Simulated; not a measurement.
# Angle-resolved view of monolayer T-TiTe2, part 2 of 3

How far below the vacuum do the levels of monolayer T-TiTe2 lie, and where along the normal do they sit?

From the literature, measured:
- Band energy, conduction band minimum at M against Fermi level: -0.08 eV (ARPES, 21.2 eV photons; MBE-grown single layer, measured above the CDW transition; Relative to Fermi level, so depends on doping and substrate charge transfer; telluride end of the alloy series). “Controlling the Charge Density Wave Transition in Single-Layer TiTe2xSe2(1–x) Alloys by Band Gap Engineering”, 2023, pmc:10786161.

DFT, PBEsol, plane-wave PAW, default files, scalar-relativistic (the session's first sound run).

So far, work function, upper face (eV): step 3 (relaxation) 5.04.

**4. Bands by layer**

The main run: bands along the zone's path, the projected DOS and the planar potential.

input.yaml

```yaml
crystal:
  lattice:
    - [3.7769999999, 0.0, 0.0]
    - [-1.8885, 3.27097795, 0.0]
    - [0.0, 0.0, 18.4153488]
  atoms:
    - { symbol: Te, position: [0.6666666667, 0.3333333333, 0.5913921372] }
    - { symbol: Ti, position: [0.0, 0.0, 0.5] }
    - { symbol: Te, position: [0.3333333333, 0.6666666667, 0.4086078628] }
kpoints:
  mp_grid: { grid: [12, 12, 1] }
scf:
  occupations: { method: fermi_dirac, width: 0.02 }
  n_extra_bands: 8
hamiltonian:
  xc: pbesol
  pseudopotentials: { kind: paw }
output:
  forces: true
  write_potential: true
  volumetric_format: []
  efg: { contact_densities: true }
  dos:
    projected: true
    de: 0.05
    e_range: [-30, 12]
    method: { smearing: { sigma: 0.12, scheme: gaussian } }
  eigenstates:
    kpoints:
      - [0.33333333, 0.33333333, 0.0]
      - [0.31666667, 0.31666667, 0.0]
      - [0.3, 0.3, 0.0]
      - [0.28333333, 0.28333333, 0.0]
      - [0.26666667, 0.26666667, 0.0]
      - [0.25, 0.25, 0.0]
      # [... 40 more points ...]
      - [0.36666667, 0.26666667, 0.0]
      - [0.35, 0.3, 0.0]
    e_range: [-8.0, 6.0]
    unfold:
      supercell_matrix: [[1, 0, 0], [0, 1, 0], [0, 0, 1]]
      layers:
        axis: 3
        edges: [0.190059, 0.430452, 0.453634, 0.546366, 0.569548, 0.809941]
```

The run is started by

```console
> dft run input.yaml --threads 2 --pin off --max-ram 4096MiB --backend cpu --events-out ev --progress --plain --runs-dir out
```

Numbers of over 12 decimals in the logs are rounded to 6 here.

The program printed:

```text
[...]
Crystal: 3 atoms, lattice volume = 227.512 Å³
Basis set: ecut = 420 eV, 4441 PW (Γ), exchange–correlation on 54×54×250 points (8 copies of the dense FFT grid, shifted against one another)
Bands: 30, of which v1, the nominal top of the filled ones, is band 22 counted from 1 (21 counted from 0)
Symmetry: 12 space group operations
[...]
k-points: 19 of 144
[...]
SCF iter   1: F=—  HF=-16278.901368 eV  |F-HF|=—  |Δ(HF+E_count)|=         —  Δρ=4.99e-3  dr2=9.81e-2  ethr=1.77e-3  ⟨swp⟩=9.3  Hψ=3007  notcnv=0  defer=1
[...]
SCF iter   8: F=-16278.890655 eV  HF=-16278.890655 eV  |F-HF|=2.66e-9  |Δ(HF+E_count)|=   2.47e-7  Δρ=2.42e-6  dr2=1.54e-8  ethr=2.27e-10  ⟨swp⟩=16.7  Hψ=4177  notcnv=0
SCF 1 converged in 8 iterations: F = -16278.890655 eV  dr2 = 1.54e-8
[...]
SCF converged after 8 iterations
Free energy (F): -16278.890655 eV
[...]
Internal energy: -16278.889028 eV  (E = F + TS)
E sigma→0 (E₀):  -16278.889841 eV
Entropy (-TS):   -0.001627 eV (-0.542 meV/atom)
Fermi energy:    0.310148 eV
[...]
--- Forces (eV/Å), atoms counted from 1 ---
  atom   1  Te     0.00000000     0.00000000     0.11212668
  atom   2  Ti    -0.00000000    -0.00000000     0.00000000
  atom   3  Te    -0.00000000    -0.00000000    -0.11212668
  max |Σ_I F_I| component: 2.31e-18 eV/Å
[...]
atom   1  Te V_zz =   -16.463992   η = 0.0000   by run symmetry: allowed
            electrostatic potential = -8638.255704 V   contact ρ = 1466655.842895 e/Å³
  atom   2  Ti V_zz =    -3.161573   η = 0.0000   by run symmetry: allowed
            electrostatic potential = -2517.344154 V   contact ρ = 56637.035014 e/Å³
  atom   3  Te V_zz =   -16.463992   η = 0.0000   by run symmetry: allowed
            electrostatic potential = -8638.255704 V   contact ρ = 1466655.842895 e/Å³
--- Band table (eV; the first three rows and the last of 19) ---
  k-point 0: bands = [... 18 lower, -1.3079, -0.8967, 0.7101, 0.7101, 0.9158, 1.4037, 1.4037, 3.8170, ... 4 higher]
  k-point 1: bands = [... 18 lower, -1.2939, -0.6341, 0.2355, 0.4670, 0.8134, 1.4889, 1.5755, 3.3476, ... 4 higher]
  k-point 2: bands = [... 18 lower, -1.2685, -0.8932, -0.4087, 0.0763, 0.6998, 1.5971, 1.7460, 2.7424, ... 4 higher]
  k-point 18: bands = [... 18 lower, -3.3337, -2.2991, -1.5503, -1.5503, 1.2700, 1.5629, 1.5629, 2.8318, ... 4 higher]
```

Run time: 21 s. Hardware: 2 threads of AMD EPYC 7R43, shared host; peak memory 0.62 GiB; 40 s of CPU time.

Numbers from this step:

- free energy: -16278.8907 eV
- energy at zero smearing: -16278.8898 eV
- smearing term TS: 0.001627 eV
- Fermi energy: 0.3101 eV
- share of occupied states in no projected shell: 0.012 of the occupied states in the window
- DOS at the Fermi level: 1.203 states/eV/cell
- work function, upper face: 4.991 eV
- work function, lower face: 4.991 eV

A(k,E), total over k along the path and E. Zero: Fermi level.

Values in eV⁻¹, 12 rows by 16 columns, each cell a mean:
```
0.70 0.25 0.12 0.46 1.48 1.71 1.63 1.68 1.64 1.17 0.91 1.35 1.70 1.37 0.77 0.71
0.08 0.17 0.19 0.10 0.14 0.84 1.90 1.38 0.63 0.29 0.30 0.50 0.60 0.27 0.13 0.07
1.68 1.34 1.22 1.62 1.70 1.10 0.24 0.63 1.20 1.50 1.52 1.36 1.30 1.56 1.62 1.69
1.98 2.07 2.09 1.77 1.72 1.66 1.46 1.60 1.73 1.76 1.70 1.61 1.61 1.65 1.79 1.97
0.76 0.91 1.02 1.04 1.03 1.84 2.85 2.49 1.32 0.99 0.90 0.77 0.79 0.99 0.95 0.80
0.09 0.11 0.49 1.11 1.98 1.84 0.72 1.21 2.03 1.79 1.54 1.21 1.20 0.41 0.11 0.09
1.73 1.88 2.01 1.77 1.56 1.55 2.02 1.79 1.47 1.40 1.32 1.85 2.25 2.72 2.16 1.69
1.25 1.60 1.38 1.83 0.93 0.30 0.09 0.13 0.70 1.36 1.39 0.86 0.48 0.54 1.38 1.28
2.27 1.68 1.50 0.65 0.82 0.85 0.83 0.85 0.84 0.82 1.26 1.28 0.92 0.96 1.42 2.26
0.07 0.07 0.05 0.03 0.03 0.05 0.07 0.06 0.04 0.03 0.05 0.46 0.84 0.83 0.37 0.08
0.02 0.02 0.02 0.01 0.01 0.01 0.01 0.01 0.01 0.01 0.02 0.02 0.03 0.03 0.02 0.02
0.01 0.01 0.01 0.01 0.01 0.01 0.01 0.01 0.01 0.01 0.01 0.01 0.01 0.01 0.01 0.01
```
Columns: k along the path (Å⁻¹) from 0 to 2.62; rows upwards: E (eV) from -7.7 to 5.33.

A(k,E), top over k along the path and E. Zero: Fermi level.

Ten even steps from '0' (0.00 eV⁻¹) to '9' (0.97 eV⁻¹), each cell a mean:
```
331000158643334576542355664333
000000001456665410003443200000
000000000001210000000000000000
000111000257675333333445421000
321001345420002311122110132223
112222210000000012100000001111
111111234442224543321000000111
111222211127973100000000001111
000000011124233211111000110000
000000023340003333211121000000
000014556743234655664444300000
223433544224542253246655575222
666774231121012203101255679865
555444322100000122343310012555
342137640000000002653000000243
977761013332223332034444444479
000000000001110000001432234410
000000000000000000000012210000
000000000000000000000000000000
000000000000000000000000000000
000000000000000000000000000000
000000000000000000000000000000
```
Columns: k along the path (Å⁻¹) from 0 to 2.62; rows upwards: E (eV) from -7.7 to 5.33.

A(k,E), middle over k along the path and E. Zero: Fermi level.

Ten even steps from '0' (0.00 eV⁻¹) to '9' (2.79 eV⁻¹), each cell a mean:
```
110000000000000000110011221111
000000000000000000001111100000
000000000000100000000000000000
001321000134343222222455422100
542112345310001211233211133345
233333210000000022200000001221
666555555420002456777665667776
677765321123332111111344434566
000001333359996433322111232000
000000001330002322111222100000
000001122211011211221111100000
111111323234653332223322222111
333332111121112201000133444333
001222112100000021112100001100
110013320000000001321000000011
322220002221111221011100001123
000000000000100000000100011100
000000000000000000000000000000
000000000000000000000000000000
000000000000000000000000000000
000000000000000000000000000000
000000000000000000000000000000
```
Columns: k along the path (Å⁻¹) from 0 to 2.62; rows upwards: E (eV) from -7.7 to 5.33.

Peaks of A(k,E) at the labelled points: for each region the eleven nearest the zero at most, each over 6 % of that point's highest, and the highest may be left out; weight and spread sum the levels within three half widths or 0.3 eV, so near peaks share levels. Peaks of the spectral function, the first 40 of 78 rows:

| point | weight on | E (eV) | A (1/eV) | weight near the peak | rms spread of levels (eV) |
| --- | --- | --- | --- | --- | --- |
| K | total | -3.84 | 5.095 | 3 | 0.097 |
| K | total | -3.64 | 8.492 | 3 | 0.097 |
| K | total | -2.6 | 4.088 | 1 | 0 |
| K | total | -1.86 | 8.036 | 2 | 0 |
| K | total | 0.96 | 4.566 | 3 | 0.138 |
| K | total | 1.26 | 8.201 | 2 | 0 |
| K | total | 2.52 | 8.005 | 2 | 0 |
| K | total | 5.26 | 3.949 | 1 | 0 |
| K | top | -3.84 | 1.478 | 0.823 | 0.099 |
| K | top | -3.64 | 2.246 | 0.823 | 0.099 |
| K | top | -2.6 | 1.502 | 0.372 | 0 |
| K | top | -1.86 | 1.974 | 0.49 | 0 |
| K | top | 1.26 | 0.577 | 0.143 | 0 |
| K | top | 2.52 | 1.049 | 0.262 | 0 |
| K | top | 5.26 | 1.219 | 0.309 | 0 |
| K | middle | -3.84 | 1.062 | 0.76 | 0.088 |
| K | middle | -3.64 | 2.39 | 0.76 | 0.088 |
| K | middle | -1.86 | 3.382 | 0.845 | 0 |
| K | middle | 0.96 | 3.923 | 2.478 | 0.14 |
| K | middle | 1.26 | 6.603 | 1.609 | 0 |
| K | middle | 2.52 | 5.442 | 1.359 | 0 |
| K | middle | 5.26 | 1.152 | 0.29 | 0 |
| Γ | total | -4.18 | 3.972 | 1 | 0 |
| Γ | total | -1.62 | 8.129 | 2 | 0 |
| Γ | total | -1.2 | 4.276 | 1 | 0 |
| Γ | total | 0.4 | 8.618 | 3 | 0.097 |
| Γ | total | 0.6 | 5.289 | 3 | 0.097 |
| Γ | total | 1.1 | 8.138 | 2 | 0 |
| Γ | total | 3.5 | 7.979 | 2 | 0 |
| Γ | total | 4.32 | 4.177 | 1 | 0 |
| Γ | total | 4.8 | 4.171 | 1 | 0 |
| Γ | top | -4.18 | 0.983 | 0.248 | 0 |
| Γ | top | -1.62 | 1.049 | 0.251 | 0 |
| Γ | top | -1.2 | 1.274 | 0.312 | 0 |
| Γ | top | 0.42 | 0.331 | 0.177 | 0.096 |
| Γ | top | 0.6 | 0.588 | 0.177 | 0.096 |
| Γ | top | 1.1 | 2.817 | 0.707 | 0 |
| Γ | top | 3.5 | 2.067 | 0.518 | 0 |
| Γ | top | 4.32 | 1.321 | 0.318 | 0 |
| Γ | top | 4.8 | 1.314 | 0.317 | 0 |

The DOS has structure finer than the step of the table below, so its rows give means over 0.5 eV, whole bins alone (the curve runs from -13.8 to 5.12 eV). Peaks (eV: height): total -10.38: 5.86, -1.77: 5.67, 1.32: 10.2, 3.12: 6.01; Te 5p -3.67: 3.66, -1.77: 3.61, -1.18: 2.53, -0.78: 2.53; Ti 3d -1.68: 1.88, 0.42: 2.57, 1.32: 7.72, 3.12: 3.01; Te 5s -10.38: 5.32; Ti 4s -11.78: 0.251, -11.47: 0.246, -4.17: 0.270, 4.83: 0.411.

* holds the states left over by the projection beside any projected weight of its own. DOS against E, zero at the Fermi level; means over each step; values in states/eV/cell:

| E (eV) | total | Te 5p | Ti 3d | Te 5s | Ti 4s | Ti 4p* |
| --- | --- | --- | --- | --- | --- | --- |
| -13.0 | 0 | 0 | 0 | 0 | 0 | 0 |
| -12.5 | 0.00119 | 1.2e-5 | 0 | 7.3e-4 | 4.5e-4 | 0 |
| -12.0 | 0.387 | 0.00683 | 1.2e-4 | 0.243 | 0.136 | 5.9e-4 |
| -11.5 | 0.757 | 0.0262 | 0.00192 | 0.520 | 0.207 | 0.00249 |
| -11.0 | 1.87 | 0.0641 | 0.0351 | 1.59 | 0.170 | 0.0106 |
| -10.5 | 4.22 | 0.0834 | 0.236 | 3.79 | 0.0955 | 0.0197 |
| -10.0 | 0.766 | 0.00746 | 0.0517 | 0.700 | 0.00418 | 0.00329 |
| -9.5 | 0 | 0 | 0 | 0 | 0 | 0 |
| -9.0 | 0 | 0 | 0 | 0 | 0 | 0 |
| -8.5 | 0 | 0 | 0 | 0 | 0 | 0 |
| -8.0 | 0 | 0 | 0 | 0 | 0 | 0 |
| -7.5 | 0 | 0 | 0 | 0 | 0 | 0 |
| -7.0 | 0 | 0 | 0 | 0 | 0 | 0 |
| -6.5 | 0 | 0 | 0 | 0 | 0 | 0 |
| -6.0 | 0 | 0 | 0 | 0 | 0 | 0 |
| -5.5 | 0 | 0 | 0 | 0 | 0 | 0 |
| -5.0 | 0.134 | 0.0921 | 0.0174 | 0.00185 | 0.0218 | 0.00103 |
| -4.5 | 0.989 | 0.683 | 0.127 | 0.0237 | 0.146 | 0.00956 |
| -4.0 | 2.52 | 1.93 | 0.268 | 0.0959 | 0.190 | 0.0419 |
| -3.5 | 3.14 | 2.39 | 0.391 | 0.148 | 0.158 | 0.0591 |
| -3.0 | 1.50 | 1.08 | 0.330 | 0.0208 | 0.0353 | 0.0305 |
| -2.5 | 3.05 | 2.18 | 0.740 | 0.0393 | 0.0256 | 0.0638 |
| -2.0 | 4.15 | 2.66 | 1.31 | 0.0767 | 0.0444 | 0.0561 |
| -1.5 | 3.96 | 2.62 | 1.18 | 0.0643 | 0.0195 | 0.0670 |
| -1.0 | 2.72 | 2.15 | 0.451 | 0.0462 | 0.0153 | 0.0609 |
| -0.5 | 1.30 | 0.958 | 0.297 | 0.00669 | 0.00246 | 0.0319 |
| 0.0 | 1.28 | 0.285 | 0.936 | 0.0149 | 0.00929 | 0.0369 |
| 0.5 | 2.61 | 0.370 | 2.14 | 0.0170 | 0.0151 | 0.0670 |
| 1.0 | 3.46 | 0.721 | 2.66 | 0.00598 | 0.0228 | 0.0460 |
| 1.5 | 5.19 | 1.04 | 4.01 | 0.0107 | 0.0695 | 0.0512 |
| 2.0 | 0.830 | 0.259 | 0.499 | 0.0164 | 0.00516 | 0.0497 |
| 2.5 | 2.55 | 0.884 | 1.42 | 0.0778 | 0.00983 | 0.150 |
| 3.0 | 4.09 | 1.66 | 2.07 | 0.107 | 0.0643 | 0.186 |
| 3.5 | 0.535 | 0.269 | 0.241 | 0.00595 | 0.00577 | 0.0137 |
| 4.0 | 0.0114 | 7.4e-4 | 3.6e-4 | 6.7e-4 | 0.00141 | 0.00827 |
| 4.5 | 0.725 | 0.0544 | 0.0239 | 0.0254 | 0.127 | 0.494 |

This run's widths, added to any smearing of the DOS itself: Gaussian 0.3 eV, Lorentzian 0.1 eV plus 0.05 an eV of depth. Table of intensity by binding energy, zero at the Fermi level; values in % of the maximum within 13 eV:

| binding energy (eV) | 21.2 eV | 100 eV | 150 eV | 1486.7 eV | 5414.7 eV |
| --- | --- | --- | --- | --- | --- |
| -1.0 | 0.994 | 0.914 | 0.937 | 1.19 | 0.957 |
| -0.5 | 1.86 | 1.89 | 1.90 | 1.96 | 1.53 |
| 0.0 | 15.3 | 22.0 | 21.1 | 9.28 | 6.43 |
| 0.5 | 28.8 | 23.6 | 24.2 | 32.9 | 25.3 |
| 1.0 | 52.4 | 36.9 | 39.0 | 66.4 | 52.0 |
| 1.5 | 80.8 | 76.7 | 77.3 | 84.5 | 64.7 |
| 2.0 | 84.2 | 82.4 | 82.7 | 86.3 | 65.9 |
| 2.5 | 59.7 | 50.7 | 51.9 | 67.7 | 52.3 |
| 3.0 | 35.6 | 27.6 | 28.8 | 43.9 | 34.3 |
| 3.5 | 48.6 | 29.8 | 32.8 | 70.7 | 56.8 |
| 4.0 | 38.9 | 22.3 | 25.0 | 58.1 | 46.6 |
| 4.5 | 17.6 | 11.2 | 12.4 | 25.8 | 20.6 |
| 5.0 | 5.66 | 3.76 | 4.13 | 8.44 | 6.82 |
| 5.5 | 1.89 | 1.38 | 1.52 | 3.13 | 2.65 |
| 6.0 | 1.09 | 0.889 | 0.999 | 2.12 | 1.90 |
| 6.5 | 0.761 | 0.703 | 0.809 | 1.82 | 1.72 |
| 7.0 | 0.586 | 0.635 | 0.752 | 1.82 | 1.80 |
| 7.5 | 0.490 | 0.646 | 0.790 | 2.05 | 2.11 |
| 8.0 | 0.448 | 0.744 | 0.939 | 2.59 | 2.75 |
| 8.5 | 0.464 | 0.989 | 1.28 | 3.70 | 4.02 |
| 9.0 | 0.585 | 1.58 | 2.08 | 6.21 | 6.85 |
| 9.5 | 1.04 | 3.40 | 4.51 | 13.6 | 15.1 |
| 10.0 | 3.17 | 11.4 | 15.1 | 45.5 | 50.8 |
| 10.5 | 5.81 | 21.4 | 28.7 | 89.0 | 99.4 |
| 11.0 | 3.10 | 12.8 | 17.9 | 59.8 | 66.5 |
| 11.5 | - | 6.15 | 8.84 | 30.9 | 34.1 |
| 12.0 | - | 3.12 | 4.50 | 15.8 | 17.3 |
| 12.5 | - | 1.39 | 1.96 | 6.66 | 7.29 |
| 13.0 | - | 0.770 | 1.07 | 3.50 | 3.84 |
| 13.5 | - | 0.510 | 0.696 | 2.23 | 2.44 |

Maxima picked by a test of local sharpness, so broad peaks and shoulders can be missing; peaks within 0.45 eV of a curve's cut are left out. Valence peaks, by row:

| photon energy (eV) | binding energy (eV) | height (% of the maximum within 13 eV) | main shell | its share (%) |
| --- | --- | --- | --- | --- |
| 21.2 | 10.45 | 5.893 | Ti 3d | 67.71 |
| 21.2 | 3.7 | 53.69 | Te 5p | 77.92 |
| 21.2 | 1.75 | 100 | Te 5p | 52.96 |
| 100 | 10.45 | 21.66 | Te 5s | 62.59 |
| 100 | 3.65 | 31.25 | Ti 3d | 72.82 |
| 100 | 1.75 | 100 | Ti 3d | 90.18 |
| 100 | 0.15 | 28.91 | Ti 3d | 95.62 |
| 150 | 10.45 | 29 | Te 5s | 73.05 |
| 150 | 3.65 | 34.75 | Ti 3d | 61.26 |
| 150 | 1.75 | 100 | Ti 3d | 84.35 |
| 150 | 0.15 | 27.87 | Ti 3d | 92.77 |
| 1487 | 10.5 | 89.5 | Te 5s | 96.45 |
| 1487 | 3.7 | 79.26 | Te 5p | 89.35 |
| 1487 | 1.75 | 100 | Te 5p | 89.65 |
| 5415 | 10.5 | 100 | Te 5s | 97.94 |
| 5415 | 3.7 | 63.58 | Te 5p | 88.91 |
| 5415 | 1.75 | 76.07 | Te 5p | 94.08 |

From the Fermi level. The planar mean, electrostatic potential by z:

| z (Å) | planar mean, electrostatic potential (eV) |
| --- | --- |
| 0.0 | 4.99 |
| 0.5 | 4.99 |
| 1.0 | 4.99 |
| 1.5 | 4.99 |
| 2.0 | 4.99 |
| 2.5 | 4.99 |
| 3.0 | 4.99 |
| 3.5 | 4.99 |
| 4.0 | 4.99 |
| 4.5 | 4.98 |
| 5.0 | 4.95 |
| 5.5 | 4.80 |
| 6.0 | 4.20 |
| 6.5 | 1.64 |
| 7.0 | -1.82 |
| 7.5 | 0.917 |
| 8.0 | -3.02 |
| 8.5 | -4.51 |
| 9.0 | -6.73 |
| 9.5 | -6.36 |
| 10.0 | -4.42 |
| 10.5 | -2.23 |
| 11.0 | 0.660 |
| 11.5 | -1.95 |
| 12.0 | 2.36 |
| 12.5 | 4.37 |
| 13.0 | 4.84 |
| 13.5 | 4.95 |
| 14.0 | 4.98 |
| 14.5 | 4.99 |
| 15.0 | 4.99 |
| 15.5 | 4.99 |
| 16.0 | 4.99 |
| 16.5 | 4.99 |
| 17.0 | 4.99 |
| 17.5 | 4.99 |
| 18.0 | 4.99 |

Shapes are the site's partial DOS without matrix elements, which overweights lines from ligand s bands. Table of intensity, Ti L-alpha by emission energy less the core level's binding energy, zero at the Fermi level; read off at these points:

emission energy less the core level's binding energy (eV), intensity, Ti L-alpha (% of the unpolarised maximum) and a bar:
```
   -13.50        0.2 
   -13.00        0.3 
   -12.50        0.5 
   -12.00        0.8 
   -11.50        1.6 
   -11.00        4.2 #
   -10.50        8.3 ##
   -10.00        5.2 ##
    -9.50        1.8 
    -9.00        1.0 
    -8.50        0.7 
    -8.00        0.6 
    -7.50        0.6 
    -7.00        0.7 
    -6.50        0.8 
    -6.00        1.1 
    -5.50        1.8 
    -5.00        4.3 #
    -4.50       10.8 ###
    -4.00       19.8 ######
    -3.50       26.9 ########
    -3.00       30.2 #########
    -2.50       53.4 ################
    -2.00       86.2 ##########################
    -1.78       99.6 ##############################
    -1.50       79.6 ########################
    -1.00       38.5 ############
    -0.50       26.7 ########
     0.00       24.0 #######
     0.50        3.8 #
     1.00        1.7
```

Sums over each group's atoms; left-over states aren't shared out by site. Site centres, by row:

| group | element | shell | occupied states | centre of occupied part (eV) | centre up to the window's top (eV) |
| --- | --- | --- | --- | --- | --- |
| layer 1 | Te | 5s | 1.842 | -10.11 | -9.598 |
| layer 1 | Te | 5p | 4.268 | -2.476 | -1.342 |
| layer 2 | Ti | 4s | 0.6372 | -7.308 | -3.871 |
| layer 2 | Ti | 3d | 2.885 | -2.488 | 0.3735 |
| layer 3 | Te | 5s | 1.842 | -10.11 | -9.598 |
| layer 3 | Te | 5p | 4.268 | -2.476 | -1.342 |

Window up to 5.1 eV. Shell moments, by row:

| element | shell | occupied states an atom | centre of occupied part (eV) | rms width of occupied part (eV) | centre up to the window's top (eV) | rms width up to the window's top (eV) |
| --- | --- | --- | --- | --- | --- | --- |
| Te | 5s | 1.842 | -10.11 | 2.104 | -9.598 | 3.273 |
| Te | 5p | 4.268 | -2.476 | 1.449 | -1.342 | 2.415 |
| Ti | 4s | 0.6372 | -7.308 | 3.92 | -3.871 | 6.143 |
| Ti | 4p* | 0.2361 | -2.875 | 2.526 | 3.186 | 2.976 |
| Ti | 3d | 2.885 | -2.488 | 2.197 | 0.3735 | 2.34 |

Shapes are the site's partial DOS without matrix elements, which overweights lines from ligand s bands. Emission peaks, by row:

| line | energy (eV) | height (%) |
| --- | --- | --- |
| Ti L-alpha | -10.4 | 8.563 |
| Ti L-alpha | -3.55 | 27.17 |
| Ti L-alpha | -1.75 | 100 |
| Ti L-alpha | -0.2 | 30.29 |

Broadened DOS, unweighted empty DOS against E, zero at the Fermi level; read off at these points:

E (eV), broadened DOS, unweighted empty DOS (states/eV/cell) and a bar:
```
    -0.93       0.00 
    -0.82       0.00 
    -0.62       0.00 
    -0.53       0.01 
    -0.33       0.09 
    -0.23       0.22 #
    -0.03       0.78 ####
     0.07       1.21 ######
     0.28       2.09 ##########
     0.38       2.35 ###########
     0.57       2.35 ###########
     0.68       2.23 ###########
     0.88       2.63 ############
     0.97       3.46 ################
     1.07       4.61 ######################
     1.27       6.35 ##############################
     1.38       6.14 #############################
     1.57       3.71 ##################
     1.68       2.35 ###########
     1.88       0.97 #####
     1.98       1.01 #####
     2.17       1.78 ########
     2.27       2.17 ##########
     2.48       2.52 ############
     2.58       2.60 ############
     2.67       2.76 #############
     2.88       3.42 ################
     2.98       3.67 #################
     3.17       3.16 ###############
     3.27       2.44 ############
     3.48       0.98 #####
     3.58       0.52 ##
     3.77       0.11 #
     3.88       0.05 
     4.08       0.08 
     4.17       0.15 #
     4.38       0.47 ##
     4.47       0.73 ###
```

The spectra weight each projected shell by its atomic cross section (Dirac–Hartree–Slater) and angular factor, for unpolarised light with the analyser at 54.7° from the beam. Broadening, on top of any smearing of the DOS itself: a Gaussian of 0.3 eV and a Lorentzian of 0.1 eV plus 0.05 times the binding energy (full widths), Fermi edge at 300 K. Each atom is damped by exp[−depth/(λ cos θ)], θ = 45° from the normal, λ from the universal curve. Curves are cut 10 eV under the photon energy, above any shell that the free atom's threshold puts out of reach, or at the lower edge of the window: 11.2 eV at 21.2 eV, 13.8 eV at 100 eV, 13.8 eV at 150 eV, 13.8 eV at 1486.7 eV and 13.8 eV at 5414.7 eV. A star in tables and legends marks shells that hold the states left over by the projection (1.2 % of the filled ones), a stand-in for orbitals that the files don't project on. Dipole terms alone, which is rough above 3 keV; no background, satellites or final-state effects.

How the area divides among the shells (%):

| shell | 21.2 eV | 100 eV | 150 eV | 1486.7 eV | 5414.7 eV |
| --- | --- | --- | --- | --- | --- |
| Te 5s | 0.6 | 10.2 | 14.8 | 34.9 | 44.4 |
| Te 5p | 61.7 | 11.4 | 16.9 | 60.4 | 54.0 |
| Ti 4s | 0.2 | 0.9 | 1.1 | 1.6 | 1.3 |
| Ti 3d | 37.4 | 77.4 | 67.0 | 3.0 | 0.2 |

Cross sections used, in Mb an electron:

| shell | 21.2 eV | 100 eV | 150 eV | 1486.7 eV | 5414.7 eV |
| --- | --- | --- | --- | --- | --- |
| Te 5s | 0.034 | 0.042 | 0.027 | 8.4e-4 | 7.4e-5 |
| Te 5p | 1.4 | 0.020 | 0.013 | 6.2e-4 | 3.9e-5 |
| Ti 4s | 0.081 | 0.022 | 0.013 | 2.3e-4 | 1.3e-5 |
| Ti 3d | 2.5 | 0.44 | 0.16 | 9.2e-5 | 4.4e-7 |

(Continued in part 3 of 3.)

[Logs are printed without paths, hosts, clocks, repeated set-up lines and the standing remarks that a program may print on its own settings, such as how far it seeks lower states.]

[Hosts, paths, dates, database ids (printed as entryN), source tags and the programs' standing remarks are cut or masked in the printed files.]

[Maps of the electrostatic potential energy from the program leave out the sawtooth potential of an applied field or a dipole correction, so their vacuum need not be flat; work functions include it.]
